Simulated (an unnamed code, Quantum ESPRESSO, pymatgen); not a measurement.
**Which functional reproduces the cell of BaMg2?**

The experiment: a structure determination of BaMg2 (doi:10.1021/ic0400235, 2004; from the Crystallography Open Database) gives coordinates of symmetry P6_3/mmc and, in the standard setting, a = 6.6699 Å, c = 10.6020 Å, at 293 K. The entry comes from a compilation or from a paper whose title names another subject. Of 1 other database entry left by a screen for date, conditions and known doubts (one for each paper, copies merged, outliers from papers on other subjects dropped), 1 agrees within 0.3 % on the edges; its volume differs by +0.4 %. The calculations give a static lattice, without the thermal and zero-point expansion that the measured cell holds, so a cell somewhat smaller than measured can be the better one. How near does each level of theory come, and at what cost?

Calculated with the unnamed code; plane-wave DFT, scalar-relativistic, without spin-orbit coupling; levels PBEsol, r2SCAN, LDA and r2SCAN+rVV10, program as each step says.

## 1. Set-up

The structure is hexagonal, space group P6_3/mmc (No. 194). Conventional cell: a = 6.670 Å, b = 6.670 Å, c = 10.602 Å, α = 90.00°, β = 90.00°, γ = 120.00°. Nearest to Ba lie 12 Mg at 3.81 to 3.91 Å and 4 Ba at 4.04 to 4.09 Å. Mg has 6 Mg at 3.25 Å and 6 Ba at 3.90 Å nearest. Nearest to Mg lie 6 Mg at 3.25 to 3.42 Å and 6 Ba at 3.81 to 3.91 Å. Farther neighbours are not listed.

## 2. PBEsol, the base run

The work starts with PBEsol at the base settings of this series. The cutoff is 420 eV.

input.yaml reads:

```yaml
crystal:
  lattice:
    - [6.6699, 0.0, 0.0]
    - [-3.33495, 5.7763028407, 0.0]
    - [0.0, 0.0, 10.602]
  atoms:
    - { symbol: Ba, position: [0.3333333333, 0.6666666667, 0.0572] }
    - { symbol: Ba, position: [0.6666666667, 0.3333333333, 0.5572] }
    - { symbol: Ba, position: [0.3333333333, 0.6666666667, 0.4428] }
    - { symbol: Ba, position: [0.6666666667, 0.3333333333, 0.9428] }
    - { symbol: Mg, position: [0.0, 0.0, 0.0] }
    - { symbol: Mg, position: [0.0, 0.0, 0.5] }
    - { symbol: Mg, position: [0.8376, 0.6752, 0.25] }
    - { symbol: Mg, position: [0.1624, 0.8376, 0.75] }
    - { symbol: Mg, position: [0.3248, 0.1624, 0.25] }
    - { symbol: Mg, position: [0.1624, 0.3248, 0.75] }
    - { symbol: Mg, position: [0.8376, 0.1624, 0.25] }
    - { symbol: Mg, position: [0.6752, 0.8376, 0.75] }
kpoints:
  mp_grid: { grid: [6, 6, 3] }
scf:
  occupations: { method: fermi_dirac, width: 0.05 }
hamiltonian:
  xc: pbesol
  pseudopotentials: { kind: paw, paw: { folder: soft_1 }, xc_functional: pbe }
relax:
  f_tol: 0.01
  max_steps: 60
  cell: { stress_tol: 0.02 }
output:
  forces: true
  stress: true
```

Command:

```bash
> dft run input.yaml --threads 4 --pin off --max-ram 8192MiB --backend cpu --events-out ev --progress --plain --runs-dir out
```

Numbers of over 12 decimals in the logs are rounded to 6 here.

Log:

```text
Engine: dft, x86_64-unknown-linux-gnu
Pseudopotentials: kind: paw
Pseudopotential: Ba, paw, valence charge 10, recommended cutoff 420 eV (normal), soft_1/Ba.paw
Pseudopotential: Mg, paw, valence charge 10, recommended cutoff 420 eV (normal), soft_1/Mg.paw
Functional definition: PBEsol
  exchange = pbesol_x
  correlation = pbesol_c
Crystal: 12 atoms, lattice volume = 408.467 Å³
Basis set: ecut = 420 eV, 7979 PW (Γ), exchange–correlation on 90×90×144 points (8 copies of the dense FFT grid, shifted against one another)
Bands: 72, of which v1, the nominal top of the filled ones, is band 60 counted from 1 (59 counted from 0)
Symmetry: 24 space group operations
Space group: P63/mmc (ITA 194), of the structure as read, at distance tolerance 7.4e-5 Å
k-points: 14 of 108
Non-local potential: Ba, projectors of the file, l = 0: 3, l = 1: 2, l = 2: 2, l = 3: 2
Non-local potential: Mg, projectors of the file, l = 0: 3, l = 1: 2, l = 2: 1
PAW form: soft (Blöchl's): semilocal exchange-correlation on the pseudo side does not see the compensation charge
PAW frozen core: Ba, regenerated for the run's functional, and the local potential with it (the file was generated under x = pbe(κ = 0.804, μ = 0.219515), c = pbe(β = 0.066725))
PAW frozen core: Mg, regenerated for the run's functional, and the local potential with it (the file was generated under x = pbe(κ = 0.804, μ = 0.219515), c = pbe(β = 0.066725))
PAW one-centre angular grid: Ba, 194 points (default); XC on 64 Gauss nodes
PAW one-centre angular grid: Mg, 110 points (default); XC on 64 Gauss nodes
Initial density: superposition of atomic densities (chi_scale 0.1, normalization cell, long waves kept (reshape's long-wave potential 0.00 eV rms))
Initial wavefunctions: pseudopotential atomic-orbital guess
Functional: x = pbesol(κ = 0.804, μ = 0.123457), c = pbesol(β = 0.046)
SCF iter   1: F=—  HF=-38750.991505 eV  |F-HF|=—  |Δ(HF+E_count)|=         —  Δρ=2.10e-2  dr2=7.29e0  ethr=3.10e-3  ⟨swp⟩=12.4  Hψ=4959  notcnv=0
preconditioner: auto → Kerker (q_TF=auto, 2.224 Å⁻¹)  [metal: Δε(μ)=0.058 eV  Ē_g=2.681 eV  σ=0.050 eV  W_gap=0.28  n_scr=72 (ndim 8)  ℏωp=9.0 eV  f_vac=0.000  D(μ)=10.85/eV (n_scr^D=72)]
SCF iter   2: F=—  HF=-38749.668764 eV  |F-HF|=—  |Δ(HF+E_count)|=    1.32e0  Δρ=1.34e-2  dr2=3.27e0  ethr=3.10e-3  ⟨swp⟩=3.0  Hψ=1361  notcnv=0
SCF iter   3: F=—  HF=-38748.685073 eV  |F-HF|=—  |Δ(HF+E_count)|=   9.84e-1  Δρ=2.10e-3  dr2=3.26e-2  ethr=2.72e-3  ⟨swp⟩=3.2  Hψ=1468  notcnv=0
SCF iter   4: F=—  HF=-38748.679125 eV  |F-HF|=—  |Δ(HF+E_count)|=   5.95e-3  Δρ=9.53e-4  dr2=6.51e-3  ethr=2.72e-5  ⟨swp⟩=2.6  Hψ=1683  notcnv=0  defer=2
SCF iter   5: F=—  HF=-38748.677969 eV  |F-HF|=—  |Δ(HF+E_count)|=   1.16e-3  Δρ=1.73e-4  dr2=2.14e-4  ethr=5.43e-6  ⟨swp⟩=2.0  Hψ=1171  notcnv=0  defer=2
SCF iter   6: F=—  HF=-38748.677919 eV  |F-HF|=—  |Δ(HF+E_count)|=   5.06e-5  Δρ=2.45e-5  dr2=3.42e-6  ethr=1.78e-7  ⟨swp⟩=2.0  Hψ=1222  notcnv=0  defer=2
SCF iter   7: F=—  HF=-38748.677962 eV  |F-HF|=—  |Δ(HF+E_count)|=   4.36e-5  Δρ=5.30e-6  dr2=1.66e-7  ethr=2.85e-9  ⟨swp⟩=2.1  Hψ=1481  notcnv=0  defer=2
SCF iter   8: F=-38748.677962 eV  HF=-38748.677962 eV  |F-HF|=4.13e-9  |Δ(HF+E_count)|=   5.95e-9  Δρ=1.25e-6  dr2=9.15e-9  ethr=8.33e-11  ⟨swp⟩=4.6  Hψ=3455  notcnv=0
SCF 1 converged in 8 iterations: F = -38748.677962 eV  dr2 = 9.15e-9
  greatest PAW one-centre occupation: 1.000 electrons in one spin orbital (limit 2), on the Mg atom at site 11 (counted from 0), in its partial waves of l = 0
relax step   1: F+E_penalty+E_count = -38748.67796242 eV  Δ(F+E_penalty+E_count) = +0.000e0 eV  max|allowed force component| = 1.139e-2 eV/Å  Δτ_max = 0.0000 Å  P = -1.044 GPa  Ω = 408.467 Å³  (8 SCF iters, dr2 threshold 1.00e-7 eV, accepted)
[...]
relax step   2: F+E_penalty+E_count = -38748.73458350 eV  Δ(F+E_penalty+E_count) = -5.662e-2 eV  max|allowed force component| = 1.180e-2 eV/Å  Δτ_max = 0.0026 Å  P = -0.439 GPa  Ω = 396.453 Å³  energy of the carried Pulay correction = +4.818e-4 eV  (5 SCF iters, dr2 threshold 1.20e-6 eV, accepted)
[...]
relax step   3: F+E_penalty+E_count = -38748.74583888 eV  Δ(F+E_penalty+E_count) = -1.126e-2 eV  max|allowed force component| = 1.505e-3 eV/Å  Δτ_max = 0.0025 Å  P = +0.031 GPa  Ω = 388.170 Å³  energy of the carried Pulay correction = +8.225e-4 eV  (5 SCF iters, dr2 threshold 5.16e-7 eV, accepted)
[...]
relax step   4: F+E_penalty+E_count = -38748.74586927 eV  Δ(F+E_penalty+E_count) = -3.039e-5 eV  max|allowed force component| = 2.395e-4 eV/Å  Δτ_max = 0.0005 Å  P = -0.001 GPa  Ω = 388.703 Å³  energy of the carried Pulay correction = +8.004e-4 eV  (5 SCF iters, dr2 threshold 2.45e-9 eV, accepted)
[...]
relax step   5: F+E_penalty+E_count = -38748.74498672 eV  Δ(F+E_penalty+E_count) = +8.826e-4 eV  max|allowed force component| = 2.553e-4 eV/Å  Δτ_max = 0.0000 Å  P = +0.001 GPa  Ω = 388.703 Å³  stress off target by 1.32e-3 GPa  SCF on the basis re-selected at this cell (its energy is not comparable with the rows above)  (6 SCF iters)
basis re-selected at this cell: Δ(F+E_penalty+E_count) = +8.826e-4 eV, ΔP = +0.001 GPa vs the last step (what re-selecting the basis moved, of the pressure what is left beyond the Pulay correction that the steps carried, after the strain that the cell walked since its last selection, with what the two solves' SCF thresholds leave and, on support functions, any second-order correction that the steps lacked; it is no m [...]
SCF converged after 6 iterations
Free energy (F): -38748.744987 eV
Harris-Foulkes:  -38748.744987 eV  (|F-HF|=1.46e-11)
Internal energy: -38748.665281 eV  (E = F + TS)
E sigma→0 (E₀):  -38748.705134 eV
Entropy (-TS):   -0.079706 eV (-6.642 meV/atom)
Fermi energy:    6.401882 eV
--- Per-component energies (eV) ---
  E_band       = -3070.872018
  E_kinetic    = 1186.538845
  E_local      = -15914.248350  (includes V_loc(G=0)·N_el)
  E_nonlocal   = 1948.280830
  E_hartree    = 5498.809559
  E_xc         = -986.039192
  E_vxc        = -771.914268  (∫ρ·V_xc dr)
  E_paw        = -22763.632169  (= ΣΔE_a)
  E_vpaw       = -517.146964  (= ΣTr[D̂ρ^β])
  E_aug_tail   = -0.001209  (compensation charges beyond the density's cutoff)
  E_ewald      = -7719.450243
  E_core_change = 1.076649  (= ΣΔE_core)
  E_smearing   = -0.079706  (= −TS)
  E_closure    = 0.000000  (closes the sum)
  Σ components = -38748.744987   (vs F -38748.744987, Δ=0.00e0)
--- Forces (eV/Å), atoms counted from 1 ---
  atom   1  Ba     0.00000000     0.00000000     0.00016288
  atom   2  Ba    -0.00000000    -0.00000000     0.00016288
  atom   3  Ba     0.00000000     0.00000000    -0.00016288
  atom   4  Ba     0.00000000    -0.00000000    -0.00016288
  atom   5  Mg    -0.00000000     0.00000000     0.00000000
  atom   6  Mg    -0.00000000     0.00000000     0.00000000
  atom   7  Mg     0.00000000     0.00025526     0.00000000
  atom   8  Mg    -0.00022106     0.00012763     0.00000000
  atom   9  Mg    -0.00022106    -0.00012763     0.00000000
  atom  10  Mg     0.00000000    -0.00025526     0.00000000
  atom  11  Mg     0.00022106    -0.00012763     0.00000000
  atom  12  Mg     0.00022106     0.00012763     0.00000000
  max |Σ_I F_I| component: 1.97e-17 eV/Å
--- Stress (GPa, compression-positive) ---
        0.000218      -0.000000       0.000000
        0.000000       0.000218       0.000000
        0.000000       0.000000       0.001320
  P = ⅓ Tr σ = 0.0006 GPa (0.006 kbar)
--- Relaxed structure (4 steps of the walk, 4 accepted, 1 SCFs on fresh bases) ---
  F+E_penalty+E_count = -38748.74498672 eV   max|allowed force component| = 2.553e-4 eV/Å   (the final SCF, on the basis selected at the relaxed cell)
  cell:  # Å, volume = 388.7029 Å³
    - [6.555893, 0.0, 0.0]
    - [-3.277946, 5.677570, 0.0]
    - [0.0, 0.0, 10.442956]
  atoms:
    - { symbol: Ba, position: [0.333333, 0.666667, 0.056669] }
    - { symbol: Ba, position: [0.666667, 0.333333, 0.556669] }
    - { symbol: Ba, position: [0.333333, 0.666667, 0.443331] }
    - { symbol: Ba, position: [0.666667, 0.333333, 0.943331] }
    - { symbol: Mg, position: [0, 0, 0] }
    - { symbol: Mg, position: [0, 0, 0.5] }
    - { symbol: Mg, position: [0.837583, 0.675166, 0.25] }
    - { symbol: Mg, position: [0.162417, 0.837583, 0.75] }
    - { symbol: Mg, position: [0.324834, 0.162417, 0.25] }
    - { symbol: Mg, position: [0.162417, 0.324834, 0.75] }
    - { symbol: Mg, position: [0.837583, 0.162417, 0.25] }
    - { symbol: Mg, position: [0.675166, 0.837583, 0.75] }
```

Elapsed: 19 s, on 4 threads of AMD EPYC 9R14 (Zen 4), shared host; peak memory 1.2 GiB; 54 s of CPU time.

The PAW files were generated with PBE; the program regenerates their frozen core and local potential for this functional.

Step by step:

| step | energy less that of the first step (eV) | largest force component (eV/Å) | pressure (GPa) | volume (Å³) |
| --- | --- | --- | --- | --- |
| 1 | 0.0000 | 0.0114 | -1.04 | 408.47 |
| 2 | -0.0566 | 0.0118 | -0.44 | 396.45 |
| 3 | -0.0679 | 0.0015 | 0.03 | 388.17 |
| 4 | -0.0679 | 0.0002 | 0.00 | 388.70 |
| 5* | -0.0670 | 0.0003 | 0.00 | 388.70 |

Relaxation steps marked * repeat the geometry before them on a plane-wave basis chosen anew for their cell, so energy and pressure can jump there.

Forces are held to the 24 operations that the run works with; a distortion that breaks them can't arise in this run.

| conventional cell, symmetrised | before | after | change |
| --- | --- | --- | --- |
| a (Å) | 6.670 | 6.556 | -1.7 % |
| b (Å) | 6.670 | 6.556 | -1.7 % |
| c (Å) | 10.602 | 10.443 | -1.5 % |
| volume (Å³/atom) | 34.04 | 32.39 | -4.8 % |

The relaxed structure:

```xyz
12
Lattice="6.5559 0.0000 0.0000 -3.2779 5.6776 0.0000 0.0000 0.0000 10.4430" Properties=species:S:1:pos:R:3 pbc="T T T"
Ba    0.0000    3.7850    0.5918
Ba    3.2779    1.8925    5.8133
Ba    0.0000    3.7850    4.6297
Ba    3.2779    1.8925    9.8512
Mg    0.0000    0.0000    0.0000
Mg    0.0000    0.0000    5.2215
Mg    3.2779    3.8333    2.6107
Mg   -1.6808    4.7554    7.8322
Mg    1.5972    0.9221    2.6107
Mg    0.0000    1.8443    7.8322
Mg    4.9587    0.9221    2.6107
Mg    1.6808    4.7554    7.8322
```

Conventional cell: a = 6.5559 Å (-1.71 %), c = 10.4430 Å (-1.50 %); volume 32.392 Å³ an atom.

PBEsol: volume error -4.8 %.

## 3. r2SCAN

One rung up, r2SCAN tells covalent, metallic and weak bonds apart. The cutoff is 500 eV.

Changes to input.yaml since step 2:

```diff
@@ -23,4 +23,4 @@
 hamiltonian:
-  xc: pbesol
-  pseudopotentials: { kind: paw, paw: { folder: soft_1 }, xc_functional: pbe }
+  xc: r2scan
+  pseudopotentials: { kind: paw, paw: { folder: soft_1 } }
 relax:
```

Log:

```text
[...]
Crystal: 12 atoms, lattice volume = 408.467 Å³
Basis set: ecut = 500 eV, 10347 PW (Γ), exchange–correlation on 200×200×320 points (64 copies of the dense FFT grid, shifted against one another)
Bands: 72, of which v1, the nominal top of the filled ones, is band 60 counted from 1 (59 counted from 0)
Symmetry: 24 space group operations
[...]
k-points: 14 of 108
[...]
- { symbol: Ba, position: [0.666667, 0.333333, 0.944324] }
    - { symbol: Mg, position: [0, 0, 0] }
    - { symbol: Mg, position: [0, 0, 0.5] }
    - { symbol: Mg, position: [0.839910, 0.679821, 0.25] }
    - { symbol: Mg, position: [0.160090, 0.839910, 0.750000] }
    - { symbol: Mg, position: [0.320179, 0.160090, 0.25] }
    - { symbol: Mg, position: [0.160090, 0.320179, 0.750000] }
    - { symbol: Mg, position: [0.839910, 0.160090, 0.25] }
    - { symbol: Mg, position: [0.679821, 0.839910, 0.750000] }
[key lines of the parts left out:]
SCF converged after 6 iterations
Free energy (F): -39270.835115 eV
Fermi energy:    6.099126 eV
P = ⅓ Tr σ = 0.0081 GPa (0.081 kbar)
```

Wall time 25 s (4 threads); peak memory 2.1 GiB.

The PAW files were generated with PBE; the program regenerates their frozen core for this functional.

Conventional cell: a = 6.6760 Å (+0.09 %), c = 10.5688 Å (-0.31 %); volume 33.994 Å³ an atom.

r2SCAN: volume error -0.1 %, against -4.8 % for PBEsol; the edges move by 1.83 % at most.

## 4. PBEsol, fixed cell

Holding the measured cell shows how hard the functional pushes on it, and relaxing the atoms shows whether the given positions are at rest.

Changes to input.yaml since step 3:

```diff
@@ -23,4 +23,4 @@
 hamiltonian:
-  xc: r2scan
-  pseudopotentials: { kind: paw, paw: { folder: soft_1 } }
+  xc: pbesol
+  pseudopotentials: { kind: paw, paw: { folder: soft_1 }, xc_functional: pbe }
 relax:
@@ -28,3 +28,2 @@
   max_steps: 60
-  cell: { stress_tol: 0.02 }
 output:
```

Log:

```text
[...]
- { symbol: Ba, position: [0.666667, 0.333333, 0.943112] }
    - { symbol: Mg, position: [0, 0, 0.0] }
    - { symbol: Mg, position: [0, 0, 0.5] }
    - { symbol: Mg, position: [0.837765, 0.675530, 0.25] }
    - { symbol: Mg, position: [0.162235, 0.837765, 0.75] }
    - { symbol: Mg, position: [0.324470, 0.162235, 0.25] }
    - { symbol: Mg, position: [0.162235, 0.324470, 0.75] }
    - { symbol: Mg, position: [0.837765, 0.162235, 0.25] }
    - { symbol: Mg, position: [0.675530, 0.837765, 0.75] }
[key lines of the parts left out:]
SCF converged after 4 iterations
Free energy (F): -38748.678165 eV
Fermi energy:    5.997269 eV
P = ⅓ Tr σ = -1.0436 GPa (-10.436 kbar)
```

Wall time 5 s (4 threads); peak memory 1.2 GiB.

Fixed cell: the pressure is -1.0 GPa, so this level wants a smaller cell; atoms move by 0.003 Å at most.

## 5. LDA

The local density approximation comes next; it usually gives cells that are too small.

Changes to input.yaml since step 4:

```diff
@@ -23,3 +23,3 @@
 hamiltonian:
-  xc: pbesol
+  xc: lda
   pseudopotentials: { kind: paw, paw: { folder: soft_1 }, xc_functional: pbe }
@@ -28,2 +28,3 @@
   max_steps: 60
+  cell: { stress_tol: 0.02 }
 output:
```

Log:

```text
[...]
Crystal: 12 atoms, lattice volume = 408.467 Å³
Basis set: ecut = 420 eV, 7979 PW (Γ)
Bands: 72, of which v1, the nominal top of the filled ones, is band 60 counted from 1 (59 counted from 0)
Symmetry: 24 space group operations
[...]
k-points: 14 of 108
[...]
- { symbol: Mg, position: [0, 0, 0.0] }
    - { symbol: Mg, position: [0, 0, 0.500000] }
    - { symbol: Mg, position: [0.837726, 0.675452, 0.250000] }
    - { symbol: Mg, position: [0.162274, 0.837726, 0.750000] }
    - { symbol: Mg, position: [0.324548, 0.162274, 0.250000] }
    - { symbol: Mg, position: [0.162274, 0.324548, 0.750000] }
    - { symbol: Mg, position: [0.837726, 0.162274, 0.250000] }
    - { symbol: Mg, position: [0.675452, 0.837726, 0.750000] }
[key lines of the parts left out:]
SCF converged after 5 iterations
Free energy (F): -38333.034675 eV
Fermi energy:    6.683653 eV
P = ⅓ Tr σ = -0.0003 GPa (-0.003 kbar)
```

The job ended after 13 s (4 threads; peak memory 1.2 GiB).

Conventional cell: a = 6.4548 Å (-3.22 %), c = 10.2772 Å (-3.06 %); volume 30.903 Å³ an atom.

LDA: volume error -9.2 %, against -4.8 % for PBEsol; the edges move by 1.59 % at most.

## 6. PBEsol (QE, GBRV)

PBEsol is run once more in Quantum ESPRESSO, as an independent check.

pw.in reads:

```
&control
  calculation = 'vc-relax'
  pseudo_dir = './'
  outdir = './tmp'
  disk_io = 'none'
  tstress = .true.
  tprnfor = .true.
  forc_conv_thr = 3.89e-04
  etot_conv_thr = 1.0e-4
  nstep = 60
/
&system
  ibrav = 0
  nat = 12
  ntyp = 2
  ecutwfc = 40
  ecutrho = 240
  occupations = 'smearing'
  smearing = 'fd'
  degauss = 0.00367
/
&electrons
  conv_thr = 6.0e-08
  mixing_beta = 0.4
  electron_maxstep = 120
/
&ions
/
&cell
  press_conv_thr = 0.15
/
ATOMIC_SPECIES
  Ba 137.327 ba_pbesol_v1.uspp.F.UPF
  Mg 24.305 mg_pbesol_v1.4.uspp.F.UPF
CELL_PARAMETERS angstrom
  6.66990000 0.00000000 0.00000000
  -3.33495000 5.77630284 0.00000000
  0.00000000 0.00000000 10.60200000
ATOMIC_POSITIONS crystal
  Ba 0.33333333 0.66666667 0.05720000
  Ba 0.66666667 0.33333333 0.55720000
  Ba 0.33333333 0.66666667 0.44280000
  Ba 0.66666667 0.33333333 0.94280000
  Mg 0.00000000 0.00000000 0.00000000
  Mg 0.00000000 0.00000000 0.50000000
  Mg 0.83760000 0.67520000 0.25000000
  Mg 0.16240000 0.83760000 0.75000000
  Mg 0.32480000 0.16240000 0.25000000
  Mg 0.16240000 0.32480000 0.75000000
  Mg 0.83760000 0.16240000 0.25000000
  Mg 0.67520000 0.83760000 0.75000000
K_POINTS automatic
  6 6 3 0 0 0
```

Command:

```bash
> OMP_NUM_THREADS=1 mpirun -n 4 pw.x -nk 4 -in pw.in > pw.x.log
```

Log:

```text
Program PWSCF v.7.5 starts

     This program is part of the open-source Quantum ESPRESSO suite
     for quantum simulation of materials; please cite
         "P. Giannozzi et al., J. Phys.:Condens. Matter 21 395502 (2009);
         "P. Giannozzi et al., J. Phys.:Condens. Matter 29 465901 (2017);
         "P. Giannozzi et al., J. Chem. Phys. 152 154105 (2020);
          URL
     in publications or presentations arising from this work. More details at

[...]
0.00000000  -0.00000089  -0.00000000            0.00       -0.13       -0.00
   0.00000000   0.00000000   0.00000089            0.00        0.00        0.13

     Message from routine punch:
     Nothing written, as per user request (disk_io='none')

     [... timings left out ...]
=------------------------------------------------------------------------------=
   JOB DONE.
=------------------------------------------------------------------------------=
[key lines of the parts left out:]
!    total energy              =   -1281.71757522 Ry
the Fermi energy is     6.3398 ev
convergence has been achieved in  11 iterations
```

Conventional cell: a = 6.5596 Å (-1.65 %), c = 10.4397 Å (-1.53 %); volume 32.419 Å³ an atom.

PBEsol (QE, GBRV): volume error -4.8 %, against -4.8 % for PBEsol; the edges move by 0.06 % at most.

[end of part 1 of 2]

[Logs are printed without paths, hosts, clocks, repeated set-up lines and the standing remarks that a program may print on its own settings, such as how far it seeks lower states.]

[Hosts, paths, dates, database ids (printed as entryN), source tags and the programs' standing remarks are cut or masked in the printed files.]

[Quantum ESPRESSO's closing line is left out.]
